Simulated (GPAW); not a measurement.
# Magnetic state of EuTiO3 from several starts

A self-consistent run ends on one state, which hangs on the start. Several orders of EuTiO3 are started in GPAW and their energies compared.

Main program and level: GPAW 26.7.0; PBE with U = 6 eV on Eu f and U = 3 eV on Ti d; plane waves with GPAW's PAW setups, scalar-relativistic.

This is a report of a sequence of runs, with most program output left out.

## 1. Starting point

It takes space group Pm-3m (No. 221, cubic). The conventional cell has a = 3.905 Å, b = 3.905 Å, c = 3.905 Å, α = 90.00°, β = 90.00°, γ = 90.00°. Eu has 12 O at 2.76 Å nearest. Nearest to Ti lie 6 O at 1.95 Å. Nearest to O lie 2 Ti at 1.95 Å and 4 Eu at 2.76 Å. Farther neighbours and most contacts between anions are not listed.

## 2. Start 1: ferro ++

Parallel moments need no larger cell; this start tests for a ferromagnetic state only. A Hubbard U of customary size acts on the open shell; it was not fitted to this crystal.

order1.py

```python
import json
import numpy as np
from ase import Atoms
from ase.parallel import paropen, parprint
from gpaw import GPAW

atoms = Atoms(['Eu', 'Ti', 'O', 'O', 'O'],
    cell=[[3.905, 0.0, 0.0],
         [0.0, 3.905, 0.0],
         [0.0, 0.0, 3.905]],
    scaled_positions=[[0.0, 0.0, 0.0],
         [0.5, 0.5, 0.5],
         [0.5, 0.5, 0.0],
         [0.0, 0.5, 0.5],
         [0.5, 0.0, 0.5]],
    pbc=True,
    magmoms=[7.0, 1.0, 0.0, 0.0, 0.0])
atoms.calc = GPAW(mode={'name': 'pw', 'ecut': 700},
    xc='PBE',
    kpts={'size': (6, 6, 6), 'gamma': True},
    occupations={'name': 'fermi-dirac', 'width': 0.05},
    convergence={'density': 1e-05, 'energy': 1e-05},
    maxiter=200,
    setups={'Eu': ':f,6.0', 'Ti': ':d,3.0'},
    symmetry={'tolerance': 1e-4},
    txt='order1.txt')
e = atoms.get_potential_energy(force_consistent=True)
res = {'free_energy': e, 'energy_sigma0': atoms.get_potential_energy(), 'fermi_energy': atoms.calc.get_fermi_level()}
res['moments'] = atoms.get_magnetic_moments().tolist()
res['total'] = atoms.get_magnetic_moment()
parprint('site moments (muB):', np.round(res['moments'], 3))
parprint(f"total moment: {res['total']:.3f} muB")
parprint(f'free energy: {e:.6f} eV')
atoms.calc.write('order1.gpw')
with paropen('results.json', 'w') as f:
    json.dump(res, f)
```

Command:

```bash
OMP_NUM_THREADS=1 mpirun -n 4 gpaw python order1.py > order1.log
```

Wall time 18 s (4 MPI ranks of Intel Xeon 6975P-C (Granite Rapids), shared host); peak memory 0.96 GiB.

Spin moment in the augmentation sphere by atom:

| atom | spin moment in the augmentation sphere (μB) |
| --- | --- |
| Eu1 | 6.78 |
| Ti2 | 0.03 |
| O3 | -0.01 |
| O4 | -0.01 |
| O5 | -0.01 |

Numbers from this step:

| Property | Result |
| --- | --- |
| magnetization | 7.000 μB |
| final state | ferromagnetic |

The moments seeded on 1 Ti atom fell under 0.15 μB.

After 14 cycles the largest moment stands at 6.78 μB.

## 3. Start 2: antiferro q=(1/2,1/2,1/2) +-+-

Another pattern of signs weighs the neighbour shells otherwise.

The cell is doubled to 10 atoms to hold this order. Its mesh is chosen so that both cells sample the same points.

order2.py

```python
import json
import numpy as np
from ase import Atoms
from ase.parallel import paropen, parprint
from gpaw import GPAW

atoms = Atoms(['Eu', 'Eu', 'Ti', 'Ti', 'O', 'O', 'O', 'O', 'O', 'O'],
    cell=[[7.81, 0.0, 0.0],
         [3.905, 3.905, 0.0],
         [3.905, 0.0, 3.905]],
    scaled_positions=[[0.0, 0.0, 0.0],
         [0.5, 0.0, 0.0],
         [0.75, 0.5, 0.5],
         [0.25, 0.5, 0.5],
         [0.0, 0.5, 0.0],
         [0.5, 0.5, 0.0],
         [0.5, 0.5, 0.5],
         [0.0, 0.5, 0.5],
         [0.0, 0.0, 0.5],
         [0.5, 0.0, 0.5]],
    pbc=True,
    magmoms=[7.0, -7.0, 1.0, -1.0, 0.0, 0.0, 0.0, 0.0, 0.0, 0.0])
atoms.calc = GPAW(mode={'name': 'pw', 'ecut': 700},
    xc='PBE',
    kpts={'size': (3, 6, 6), 'gamma': True},
    occupations={'name': 'fermi-dirac', 'width': 0.05},
    convergence={'density': 1e-05, 'energy': 1e-05},
    maxiter=200,
    setups={'Eu': ':f,6.0', 'Ti': ':d,3.0'},
    symmetry={'tolerance': 1e-4},
    txt='order2.txt')
e = atoms.get_potential_energy(force_consistent=True)
res = {'free_energy': e, 'energy_sigma0': atoms.get_potential_energy(), 'fermi_energy': atoms.calc.get_fermi_level()}
res['moments'] = atoms.get_magnetic_moments().tolist()
res['total'] = atoms.get_magnetic_moment()
parprint('site moments (muB):', np.round(res['moments'], 3))
parprint(f"total moment: {res['total']:.3f} muB")
parprint(f'free energy: {e:.6f} eV')
atoms.calc.write('order2.gpw')
with paropen('results.json', 'w') as f:
    json.dump(res, f)
```

Command:

```bash
OMP_NUM_THREADS=1 mpirun -n 4 gpaw python order2.py > order2.log
```

It took 2 min on 4 MPI ranks; peak memory 2.5 GiB; 7.9 min of CPU time.

Spin moment in the augmentation sphere by atom:

| atom | spin moment in the augmentation sphere (μB) |
| --- | --- |
| Eu1 | 6.78 |
| Eu2 | -6.78 |
| Ti3 | 0.00 |
| Ti4 | 0.00 |
| O5 | 0.00 |
| O6 | 0.00 |
| O7 | 0.00 |
| O8 | 0.00 |
| O9 | 0.00 |
| O10 | 0.00 |

Read from the output:

- magnetization: 0 μB
- final state: antiferromagnetic

The moments seeded on 2 Ti atoms fell under 0.15 μB.

It lies 0.270 meV a seeded atom over the first start, and its largest moment is 6.78 μB against 6.78 μB.

## 4. Run 3 (antiferro q=(0,1/2,1/2) +-+-)

An opposed order shows whether the pairs that it reverses prefer unlike signs.

The cell is doubled to 10 atoms to hold this order. Its mesh is chosen so that both cells sample the same points.

order3.py

```python
import json
import numpy as np
from ase import Atoms
from ase.parallel import paropen, parprint
from gpaw import GPAW

atoms = Atoms(['Eu', 'Eu', 'Ti', 'Ti', 'O', 'O', 'O', 'O', 'O', 'O'],
    cell=[[3.905, 0.0, 0.0],
         [0.0, 7.81, 0.0],
         [0.0, 3.905, 3.905]],
    scaled_positions=[[0.0, 0.0, 0.0],
         [0.0, 0.5, 0.0],
         [0.5, 0.0, 0.5],
         [0.5, 0.5, 0.5],
         [0.5, 0.25, 0.0],
         [0.5, 0.75, 0.0],
         [0.0, 0.0, 0.5],
         [0.0, 0.5, 0.5],
         [0.5, 0.75, 0.5],
         [0.5, 0.25, 0.5]],
    pbc=True,
    magmoms=[7.0, -7.0, 1.0, -1.0, 0.0, 0.0, 0.0, 0.0, 0.0, 0.0])
atoms.calc = GPAW(mode={'name': 'pw', 'ecut': 700},
    xc='PBE',
    kpts={'size': (6, 3, 6), 'gamma': True},
    occupations={'name': 'fermi-dirac', 'width': 0.05},
    convergence={'density': 1e-05, 'energy': 1e-05},
    maxiter=200,
    setups={'Eu': ':f,6.0', 'Ti': ':d,3.0'},
    symmetry={'tolerance': 1e-4},
    txt='order3.txt')
e = atoms.get_potential_energy(force_consistent=True)
res = {'free_energy': e, 'energy_sigma0': atoms.get_potential_energy(), 'fermi_energy': atoms.calc.get_fermi_level()}
res['moments'] = atoms.get_magnetic_moments().tolist()
res['total'] = atoms.get_magnetic_moment()
parprint('site moments (muB):', np.round(res['moments'], 3))
parprint(f"total moment: {res['total']:.3f} muB")
parprint(f'free energy: {e:.6f} eV')
atoms.calc.write('order3.gpw')
with paropen('results.json', 'w') as f:
    json.dump(res, f)
```

Command:

```bash
OMP_NUM_THREADS=1 mpirun -n 4 gpaw python order3.py > order3.log
```

Run time: 2.1 min. Hardware: 4 MPI ranks; peak memory 1.8 GiB.

Spin moment in the augmentation sphere by atom:

| atom | spin moment in the augmentation sphere (μB) |
| --- | --- |
| Eu1 | 6.78 |
| Eu2 | -6.78 |
| Ti3 | 0.00 |
| Ti4 | 0.00 |
| O5 | 0.00 |
| O6 | 0.00 |
| O7 | 0.00 |
| O8 | 0.00 |
| O9 | 0.00 |
| O10 | 0.00 |

This step gave:

```
magnetization : 0 μB
final state   : antiferromagnetic
```

The moments seeded on 2 Ti atoms fell under 0.15 μB.

It lies 0.740 meV a seeded atom over the first start, and its largest moment is 6.78 μB against 6.78 μB.

## 5. Start 4: antiferro q=(0,0,1/2) +-+-

The cell is doubled to 10 atoms to hold this order. Its mesh is chosen so that both cells sample the same points.

order4.py

```python
import json
import numpy as np
from ase import Atoms
from ase.parallel import paropen, parprint
from gpaw import GPAW

atoms = Atoms(['Eu', 'Eu', 'Ti', 'Ti', 'O', 'O', 'O', 'O', 'O', 'O'],
    cell=[[3.905, 0.0, 0.0],
         [0.0, 3.905, 0.0],
         [0.0, 0.0, 7.81]],
    scaled_positions=[[0.0, 0.0, 0.0],
         [0.0, 0.0, 0.5],
         [0.5, 0.5, 0.25],
         [0.5, 0.5, 0.75],
         [0.5, 0.5, 0.0],
         [0.5, 0.5, 0.5],
         [0.0, 0.5, 0.25],
         [0.0, 0.5, 0.75],
         [0.5, 0.0, 0.25],
         [0.5, 0.0, 0.75]],
    pbc=True,
    magmoms=[7.0, -7.0, 1.0, -1.0, 0.0, 0.0, 0.0, 0.0, 0.0, 0.0])
atoms.calc = GPAW(mode={'name': 'pw', 'ecut': 700},
    xc='PBE',
    kpts={'size': (6, 6, 3), 'gamma': True},
    occupations={'name': 'fermi-dirac', 'width': 0.05},
    convergence={'density': 1e-05, 'energy': 1e-05},
    maxiter=200,
    setups={'Eu': ':f,6.0', 'Ti': ':d,3.0'},
    symmetry={'tolerance': 1e-4},
    txt='order4.txt')
e = atoms.get_potential_energy(force_consistent=True)
res = {'free_energy': e, 'energy_sigma0': atoms.get_potential_energy(), 'fermi_energy': atoms.calc.get_fermi_level()}
res['moments'] = atoms.get_magnetic_moments().tolist()
res['total'] = atoms.get_magnetic_moment()
parprint('site moments (muB):', np.round(res['moments'], 3))
parprint(f"total moment: {res['total']:.3f} muB")
parprint(f'free energy: {e:.6f} eV')
atoms.calc.write('order4.gpw')
with paropen('results.json', 'w') as f:
    json.dump(res, f)
```

Command:

```bash
OMP_NUM_THREADS=1 mpirun -n 4 gpaw python order4.py > order4.log
```

It took 57 s on 4 MPI ranks; peak memory 1.4 GiB.

Read from the output:

* magnetization: 0 μB
* final state: antiferromagnetic
* largest moment: 6.781 μB

The moments seeded on 2 Ti atoms fell under 0.15 μB.

It lies 0.672 meV a seeded atom over the first start, and its largest moment is 6.78 μB against 6.78 μB.

## 6. Order 5, typed as ferri +-

order5.py

```python
import json
import numpy as np
from ase import Atoms
from ase.parallel import paropen, parprint
from gpaw import GPAW

atoms = Atoms(['Eu', 'Ti', 'O', 'O', 'O'],
    cell=[[3.905, 0.0, 0.0],
         [0.0, 3.905, 0.0],
         [0.0, 0.0, 3.905]],
    scaled_positions=[[0.0, 0.0, 0.0],
         [0.5, 0.5, 0.5],
         [0.5, 0.5, 0.0],
         [0.0, 0.5, 0.5],
         [0.5, 0.0, 0.5]],
    pbc=True,
    magmoms=[7.0, -1.0, 0.0, 0.0, 0.0])
atoms.calc = GPAW(mode={'name': 'pw', 'ecut': 700},
    xc='PBE',
    kpts={'size': (6, 6, 6), 'gamma': True},
    occupations={'name': 'fermi-dirac', 'width': 0.05},
    convergence={'density': 1e-05, 'energy': 1e-05},
    maxiter=200,
    setups={'Eu': ':f,6.0', 'Ti': ':d,3.0'},
    symmetry={'tolerance': 1e-4},
    txt='order5.txt')
e = atoms.get_potential_energy(force_consistent=True)
res = {'free_energy': e, 'energy_sigma0': atoms.get_potential_energy(), 'fermi_energy': atoms.calc.get_fermi_level()}
res['moments'] = atoms.get_magnetic_moments().tolist()
res['total'] = atoms.get_magnetic_moment()
parprint('site moments (muB):', np.round(res['moments'], 3))
parprint(f"total moment: {res['total']:.3f} muB")
parprint(f'free energy: {e:.6f} eV')
atoms.calc.write('order5.gpw')
with paropen('results.json', 'w') as f:
    json.dump(res, f)
```

Command:

```bash
OMP_NUM_THREADS=1 mpirun -n 4 gpaw python order5.py > order5.log
```

Wall time 23 s (4 MPI ranks); peak memory 0.96 GiB; 92 s of CPU time.

Read from the output:

```yaml
magnetization: 7.000 μB
final_state: ferromagnetic
largest_moment: 6.782 μB
```

The moments seeded on 1 Ti atom fell under 0.15 μB.

It lies level with the first start, and its largest moment is 6.78 μB against 6.78 μB.

## 7. Start 6: no spin polarisation

This run holds no moments, which gives a state to set the others against.

nospin.py is the script of step 6 with these lines changed:

```diff
@@ -15,4 +15,3 @@
          [0.5, 0.0, 0.5]],
-    pbc=True,
-    magmoms=[7.0, -1.0, 0.0, 0.0, 0.0])
+    pbc=True)
 atoms.calc = GPAW(mode={'name': 'pw', 'ecut': 700},
@@ -25,11 +24,7 @@
     symmetry={'tolerance': 1e-4},
-    txt='order5.txt')
+    txt='nospin.txt')
 e = atoms.get_potential_energy(force_consistent=True)
 res = {'free_energy': e, 'energy_sigma0': atoms.get_potential_energy(), 'fermi_energy': atoms.calc.get_fermi_level()}
-res['moments'] = atoms.get_magnetic_moments().tolist()
-res['total'] = atoms.get_magnetic_moment()
-parprint('site moments (muB):', np.round(res['moments'], 3))
-parprint(f"total moment: {res['total']:.3f} muB")
 parprint(f'free energy: {e:.6f} eV')
-atoms.calc.write('order5.gpw')
+atoms.calc.write('nospin.gpw')
 with paropen('results.json', 'w') as f:
```

Command:

```bash
OMP_NUM_THREADS=1 mpirun -n 4 gpaw python nospin.py > nospin.log
```

Elapsed: 13 s, on 4 MPI ranks; peak memory 0.9 GiB; 52 s of CPU time.

Numbers from this step:

```
final state : non-magnetic (no spin polarisation)
```

It lies 6039 meV a seeded atom over the first start.

## 8. The states side by side

These are free energies at a smearing of 0.05 eV, so its entropy term is in the differences. They are divided by the number of seeded atoms, so that cells of unlike size compare. Wavevectors q in the names are fractions of the reciprocal vectors of the first run's cell.

Orders:

| start | final state | typed order kept | energy over the lowest (meV a seeded atom) | largest site moment (μB) | net moment (μB a primitive cell) | mesh matched | CPU time (s) |
| --- | --- | --- | --- | --- | --- | --- | --- |
| ferro ++ | ferromagnetic | no | 0 | 6.782 | 7 | yes | 72.77 |
| antiferro q=(1/2,1/2,1/2) +-+- | antiferromagnetic | no | 0.2701 | 6.78 | 0 | yes | 476.9 |
| antiferro q=(0,1/2,1/2) +-+- | antiferromagnetic | no | 0.7399 | 6.781 | 0 | yes | 509.4 |
| antiferro q=(0,0,1/2) +-+- | antiferromagnetic | no | 0.6725 | 6.781 | 0 | yes | 227.4 |
| ferri +- | ferromagnetic | no | 0 | 6.782 | 7 | yes | 92.42 |
| no spin polarisation | non-magnetic | - | 6039 | 0 | 0 | yes | 52.12 |

## 9. What came out

```
lowest state found                      : ferromagnetic (typed ferro ++)
largest site moment                     : 6.78 μB
next state                              : antiferromagnetic, 0.270 meV a seeded atom higher
run without spin seeds, over the lowest : 6039 meV a seeded atom
```

In words: The lowest state found is ferromagnetic, reached from the start ferro ++, with moments up to 6.78 μB. The two lowest states lie so close that the mesh, the functional or spin–orbit coupling could swap them. The divisor counts seeded atoms that end without a moment (1 of 2 in the lowest run); counted by the atoms that keep one, the energies are 2 times larger. Under a U a spinless open shell is left with part-filled orbitals, which the U penalises, so its energy is no clean measure of what the moments gain. Only 6 starts are shown; other collinear patterns, canted and longer-period orders are not. The f shell is half filled, so the spin-only picture is fair.

[Logs and program files are shortened in this print: banners, set-up blocks, solver, clock and traceback lines can be left out without a mark of their own.]

[Logs are printed without paths, hosts, clocks, repeated set-up lines and the standing remarks that a program may print on its own settings, such as how far it seeks lower states.]

[Hosts, paths, dates, database ids (printed as entryN), source tags and the programs' standing remarks are cut or masked in the printed files.]

[Where a cell is said to come from a database of computed structures, the database is the Materials Project.]
